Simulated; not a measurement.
# Magnetic state of SrVO3 from several starts

A self-consistent run ends on one state, which hangs on the start. Several orders of SrVO3 are therefore started and their energies compared.

Method: PBEsol with U = 3.2 eV on V d; plane-wave spin-polarised DFT, collinear, PAW, self-consistent single point; PAW set soft_1.

This is a report of a sequence of runs, with most program output left out.

In doubt: couplings from runs with rigid moments are approximate, which bears on exchange couplings and what follows from them.

### 1. Starting point

The structure is cubic, space group Pm-3m (No. 221). The conventional cell has a = 3.841 Å, b = 3.841 Å, c = 3.841 Å, α = 90.00°, β = 90.00°, γ = 90.00°. Nearest to Sr lie 12 O at 2.72 Å. Nearest to V lie 6 O at 1.92 Å. O has 2 V at 1.92 Å and 4 Sr at 2.72 Å nearest. Farther neighbours and most contacts between anions are not listed.

### 2. Run 1 (ferro +)

The first start has every moment pointing the same way.

File input.yaml:

```yaml
crystal:
  lattice:
    - [3.8409, 0.0, 0.0]
    - [0.0, 3.8409, 0.0]
    - [0.0, 0.0, 3.8409]
  atoms:
    - { symbol: Sr, position: [0.5, 0.5, 0.5] }
    - { symbol: V, position: [0.0, 0.0, 0.0], spin: 2.0 }
    - { symbol: O, position: [0.5, 0.0, 0.0] }
    - { symbol: O, position: [0.0, 0.5, 0.0] }
    - { symbol: O, position: [0.0, 0.0, 0.5] }
magnetization:
  spin_polarized: true
kpoints:
  mp_grid: { grid: [8, 8, 8] }
hamiltonian:
  xc: pbesol
  hubbard: { sites: [{ species: V, l: d, u_eff: 3.2 }] }
  pseudopotentials: { kind: paw, paw: { folder: soft_1 }, xc_functional: pbe }
scf:
  occupations: { method: fermi_dirac, width: 0.05 }
checkpoint:
  write: ground.run
  compress: false
  write_wavefunctions: false
  write_every: 100000
```

The run is started by

```bash
dft run input.yaml --threads 4 --pin off --max-ram 8192MiB --backend cpu --events-out ev --progress --plain --runs-dir out
```

It took 95 s on 4 threads of Arm Neoverse V1, shared host; peak memory 1.4 GiB.

Site moment by atom:

```csv
atom,site moment (μB)
Sr1,0.001
V2,0.869
O3,-0.046
O4,-0.046
O5,-0.046
```

The run ends ferromagnetic, with moments up to 0.869 μB.

### 3. Run 2 (antiferro q=(1/2,1/2,1/2) +−)

Wavevectors q are in fractions of the reciprocal vectors of the first cell as typed.

Opposed moments come next; the k mesh has the same density, so that energies compare.

To compare like with like, the orbital state of the lowest run so far is carried over.

The cell is doubled to 10 atoms to hold this order.

File input.yaml:

```yaml
crystal:
  lattice:
    - [7.6818, 0.0, 0.0]
    - [3.8409, 3.8409, 0.0]
    - [3.8409, 0.0, 3.8409]
  atoms:
    - { symbol: Sr, position: [0.75, 0.5, 0.5] }
    - { symbol: Sr, position: [0.25, 0.5, 0.5] }
    - { symbol: V, position: [0.0, 0.0, 0.0], spin: 2.0 }
    - { symbol: V, position: [0.5, 0.0, 0.0], spin: -2.0 }
    - { symbol: O, position: [0.25, 0.0, 0.0] }
    - { symbol: O, position: [0.75, 0.0, 0.0] }
    - { symbol: O, position: [0.75, 0.5, 0.0] }
    - { symbol: O, position: [0.25, 0.5, 0.0] }
    - { symbol: O, position: [0.75, 0.0, 0.5] }
    - { symbol: O, position: [0.25, 0.0, 0.5] }
magnetization:
  spin_polarized: true
kpoints:
  mp_grid: { grid: [4, 8, 8] }
hamiltonian:
  xc: pbesol
  hubbard:
    occupation_matrices:
      a1_more:
        matrix:
          - [0.322, -0.0063, -0.0063, 0.0, 0.0126]
          - [-0.0063, 0.5262, 0.1602, -0.0109, 0.1602]
          - [-0.0063, 0.1602, 0.5262, 0.0109, 0.1602]
          - [0.0, -0.0109, 0.0109, 0.322, 0.0]
          - [0.0126, 0.1602, 0.1602, 0.0, 0.5262]
      a1_less:
        matrix:
          - [0.2914, -0.0018, -0.0018, 0.0, 0.0035]
          - [-0.0018, 0.161, -0.0087, -0.0031, -0.0087]
          - [-0.0018, -0.0087, 0.161, 0.0031, -0.0087]
          - [0.0, -0.0031, 0.0031, 0.2914, 0.0]
          - [0.0035, -0.0087, -0.0087, 0.0, 0.161]
    sites:
      - { site: 2, l: d, u_eff: 3.2, starting_ns: [{ spin: up, occupation_matrix: a1_more }, { spin: down, occupation_matrix: a1_less }] }
      - { site: 3, l: d, u_eff: 3.2, starting_ns: [{ spin: up, occupation_matrix: a1_less }, { spin: down, occupation_matrix: a1_more }] }
  pseudopotentials: { kind: paw, paw: { folder: soft_1 }, xc_functional: pbe }
scf:
  occupations: { method: fermi_dirac, width: 0.05 }
  lower_state_search: "off"
checkpoint:
  write: ground.run
  compress: false
  write_wavefunctions: false
  write_every: 100000
```

Wall time 11 s (4 threads); peak memory 1 GiB.

Site moment by atom:

| atom | site moment (μB) |
| --- | --- |
| Sr1 | 0.000 |
| Sr2 | 0.000 |
| V3 | 0.745 |
| V4 | -0.745 |
| O5 | 0.000 |
| O6 | 0.000 |
| O7 | 0.000 |
| O8 | 0.000 |
| O9 | 0.000 |
| O10 | 0.000 |

The run ends antiferromagnetic, with moments up to 0.745 μB, 2.93 meV an atom below the first run in free energy.

### 4. Run 3 (antiferro q=(0,0,1/2) +−)

The density is converged from the given moments; the state reached depends on that start.

The shells start from the occupation matrices of the lowest run so far, in the hope that the orders share one orbital state.

The cell is doubled to 10 atoms to hold this order.

This run holds the same structure in another cell (a 7.682 → 3.841 Å, b 5.432 → 3.841 Å, c 5.432 → 7.682 Å, α 60.0 → 90.0°, β 45.0 → 90.0°, γ 45.0 → 90.0°).

File input.yaml:

```yaml
crystal:
  lattice:
    - [3.8409, 0.0, 0.0]
    - [0.0, 3.8409, 0.0]
    - [0.0, 0.0, 7.6818]
  atoms:
    - { symbol: Sr, position: [0.5, 0.5, 0.25] }
    - { symbol: Sr, position: [0.5, 0.5, 0.75] }
    - { symbol: V, position: [0.0, 0.0, 0.0], spin: 2.0 }
    - { symbol: V, position: [0.0, 0.0, 0.5], spin: -2.0 }
    - { symbol: O, position: [0.5, 0.0, 0.0] }
    - { symbol: O, position: [0.5, 0.0, 0.5] }
    - { symbol: O, position: [0.0, 0.5, 0.0] }
    - { symbol: O, position: [0.0, 0.5, 0.5] }
    - { symbol: O, position: [0.0, 0.0, 0.25] }
    - { symbol: O, position: [0.0, 0.0, 0.75] }
magnetization:
  spin_polarized: true
kpoints:
  mp_grid: { grid: [8, 8, 4] }
hamiltonian:
  xc: pbesol
  hubbard:
    occupation_matrices:
      a1_more:
        matrix:
          - [0.3254, -0.0059, -0.0059, 0.0, 0.0119]
          - [-0.0059, 0.4814, 0.2373, -0.0103, 0.2373]
          - [-0.0059, 0.2373, 0.4814, 0.0103, 0.2373]
          - [0.0, -0.0103, 0.0103, 0.3254, 0.0]
          - [0.0119, 0.2373, 0.2373, 0.0, 0.4814]
      a1_less:
        matrix:
          - [0.2948, -0.0033, -0.0033, 0.0, 0.0067]
          - [-0.0033, 0.1924, -0.0118, -0.0058, -0.0118]
          - [-0.0033, -0.0118, 0.1924, 0.0058, -0.0118]
          - [0.0, -0.0058, 0.0058, 0.2948, 0.0]
          - [0.0067, -0.0118, -0.0118, 0.0, 0.1924]
    sites:
      - { site: 2, l: d, u_eff: 3.2, starting_ns: [{ spin: up, occupation_matrix: a1_more }, { spin: down, occupation_matrix: a1_less }] }
      - { site: 3, l: d, u_eff: 3.2, starting_ns: [{ spin: up, occupation_matrix: a1_less }, { spin: down, occupation_matrix: a1_more }] }
  pseudopotentials: { kind: paw, paw: { folder: soft_1 }, xc_functional: pbe }
scf:
  occupations: { method: fermi_dirac, width: 0.05 }
  lower_state_search: "off"
checkpoint:
  write: ground.run
  compress: false
  write_wavefunctions: false
  write_every: 100000
```

Wall time 23 s (4 threads); peak memory 1 GiB; 92 s of CPU time.

Site moment by atom:

```csv
atom,site moment (μB)
Sr1,0.000
Sr2,0.000
V3,0.803
V4,-0.803
O5,-0.051
O6,0.051
O7,-0.051
O8,0.051
O9,0.000
O10,0.000
```

The program warns that the typed orbital occupations were not kept in this run.

The run ends antiferromagnetic, with moments up to 0.803 μB, 0.894 meV an atom below the first run in free energy.

### 5. Run 4 (antiferro q=(0,1/2,1/2) +−)

A self-consistent run from these starting moments shows which magnetic state they lead to.

The shells start from the occupation matrices of the lowest run so far, in the hope that the orders share one orbital state.

The cell is doubled to 10 atoms to hold this order.

This run holds the same structure in another cell (b 3.841 → 7.682 Å, c 7.682 → 5.432 Å, α 90.0 → 45.0°).

input.yaml, the sections that differ from step 4:

```yaml
crystal:
  lattice:
    - [3.8409, 0.0, 0.0]
    - [0.0, 7.6818, 0.0]
    - [0.0, 3.8409, 3.8409]
  atoms:
    - { symbol: Sr, position: [0.5, 0.0, 0.5] }
    - { symbol: Sr, position: [0.5, 0.5, 0.5] }
    - { symbol: V, position: [0.0, 0.0, 0.0], spin: 2.0 }
    - { symbol: V, position: [0.0, 0.5, 0.0], spin: -2.0 }
    - { symbol: O, position: [0.5, 0.0, 0.0] }
    - { symbol: O, position: [0.5, 0.5, 0.0] }
    - { symbol: O, position: [0.0, 0.25, 0.0] }
    - { symbol: O, position: [0.0, 0.75, 0.0] }
    - { symbol: O, position: [0.0, 0.75, 0.5] }
    - { symbol: O, position: [0.0, 0.25, 0.5] }
kpoints:
  mp_grid: { grid: [8, 4, 8] }
# magnetization, hamiltonian, scf, checkpoint: as in step 4
```

The job ended after 29 s (4 threads; peak memory 1.4 GiB; 1.9 min of CPU time).

The run ends antiferromagnetic, with moments up to 0.748 μB, 1.33 meV an atom above the first run in free energy.

### 6. Run 5 (ferro +)

An open shell under U can end in several orbital states, so this order is run again from the occupation matrices of the lowest run so far.

File input.yaml:

```yaml
crystal:
  lattice:
    - [3.8409, 0.0, 0.0]
    - [0.0, 3.8409, 0.0]
    - [0.0, 0.0, 3.8409]
  atoms:
    - { symbol: Sr, position: [0.5, 0.5, 0.5] }
    - { symbol: V, position: [0.0, 0.0, 0.0], spin: 2.0 }
    - { symbol: O, position: [0.5, 0.0, 0.0] }
    - { symbol: O, position: [0.0, 0.5, 0.0] }
    - { symbol: O, position: [0.0, 0.0, 0.5] }
magnetization:
  spin_polarized: true
kpoints:
  mp_grid: { grid: [8, 8, 8] }
hamiltonian:
  xc: pbesol
  hubbard:
    occupation_matrices:
      a1_more:
        matrix:
          - [0.3254, -0.0059, -0.0059, 0.0, 0.0119]
          - [-0.0059, 0.4814, 0.2373, -0.0103, 0.2373]
          - [-0.0059, 0.2373, 0.4814, 0.0103, 0.2373]
          - [0.0, -0.0103, 0.0103, 0.3254, 0.0]
          - [0.0119, 0.2373, 0.2373, 0.0, 0.4814]
      a1_less:
        matrix:
          - [0.2948, -0.0033, -0.0033, 0.0, 0.0067]
          - [-0.0033, 0.1924, -0.0118, -0.0058, -0.0118]
          - [-0.0033, -0.0118, 0.1924, 0.0058, -0.0118]
          - [0.0, -0.0058, 0.0058, 0.2948, 0.0]
          - [0.0067, -0.0118, -0.0118, 0.0, 0.1924]
    sites:
      - { site: 1, l: d, u_eff: 3.2, starting_ns: [{ spin: up, occupation_matrix: a1_more }, { spin: down, occupation_matrix: a1_less }] }
  pseudopotentials: { kind: paw, paw: { folder: soft_1 }, xc_functional: pbe }
scf:
  occupations: { method: fermi_dirac, width: 0.05 }
  lower_state_search: "off"
checkpoint:
  write: ground.run
  compress: false
  write_wavefunctions: false
  write_every: 100000
```

Wall time 12 s (4 threads); peak memory 0.67 GiB.

The run ends ferromagnetic, with moments up to 0.869 μB.

It ends on the same state as the earlier run of this order.

### 7. The states side by side

Lowest of the starts tried; no proof of the ground state. Ranking, by row:

| typed order | final state | order kept | energy over the lowest (meV an atom) | energy (meV a magnetic atom) | largest moment (μB) | net moment (μB a cell) | atoms |
| --- | --- | --- | --- | --- | --- | --- | --- |
| antiferro q=(1/2,1/2,1/2) +- | antiferromagnetic | yes | 0 | 0 | 0.745 | 0 | 10 |
| antiferro q=(0,0,1/2) +- | antiferromagnetic | yes | 2.039 | 10.2 | 0.803 | 0 | 10 |
| ferro + | ferromagnetic | yes | 2.933 | 14.67 | 0.869 | 1 | 5 |
| antiferro q=(0,1/2,1/2) +- | antiferromagnetic | yes | 4.259 | 21.3 | 0.748 | 0 | 10 |

### 8. Against a Heisenberg model

Couplings from a run on the lowest state (rigid moments), the nearest shells, then any above a tenth of the largest J:

```csv
pair,distance (Å),mean J (meV),range within the shell (meV)
V–V,3.84,-3.70,0
V–V,5.43,0.157,0.14
V–V,6.65,-0.211,0.082
V–V,7.68,0.135,0
V–V,8.59,-0.0171,0.015
V–V,9.41,0.0126,0.0095
```

With E = −Σ J e·e over ordered pairs, summed pair by pair out to 10.86 Å, the orders cost (meV a magnetic atom):

| typed order | self-consistent | from the couplings |
| --- | --- | --- |
| antiferro q=(1/2,1/2,1/2) +- | 0.0 | 0.0 |
| antiferro q=(0,0,1/2) +- | 10.2 | 33.1 |
| ferro + | 14.7 | 48.6 |
| antiferro q=(0,1/2,1/2) +- | 21.3 | 21.4 |

### 9. Results

```json
{
  "lowest state found": "antiferromagnetic (typed antiferro q=(1/2,1/2,1/2) +−)",
  "largest site moment in that state": "0.745 μB",
  "net moment a cell in that state": "0 μB",
  "next state": "antiferromagnetic, 10.2 meV a magnetic atom higher"
}
```

What this shows: Of the runs that finished, the antiferromagnetic state from the start «antiferro q=(1/2,1/2,1/2) +−» lies lowest, with moments up to 0.745 μB, 10 meV a magnetic atom below the next, another antiferromagnetic state. Some runs did not keep the orbital occupations they were started from; how far that moves their energies was not tested. The couplings rank the orders otherwise than the self-consistent runs; why was not tested. These are free energies at a smearing of 0.05 eV; extrapolated to zero width the step to the next state is 12.1 meV a magnetic atom.

Caveats: Only free energies at a smearing of 0.05 eV are compared; with states at the Fermi level the differences shift at zero width. Only 4 distinct collinear end states were compared; further patterns, canted and longer-period orders are not in the ranking. The cell is a database entry; whether it is the phase that this substance takes at low temperature was not checked, so the results belong to this structure alone. The program's own search for lower states was off in the run that this rests on.

[Logs and program files are shortened in this print: banners, set-up blocks, solver, clock and traceback lines can be left out without a mark of their own.]

[Logs are printed without paths, hosts, clocks, repeated set-up lines and the standing remarks that a program may print on its own settings, such as how far it seeks lower states.]

[Hosts, paths, dates, database ids (printed as entryN), source tags and the programs' standing remarks are cut or masked in the printed files.]

[Where a cell is said to come from a database of computed structures, the database is the Materials Project.]
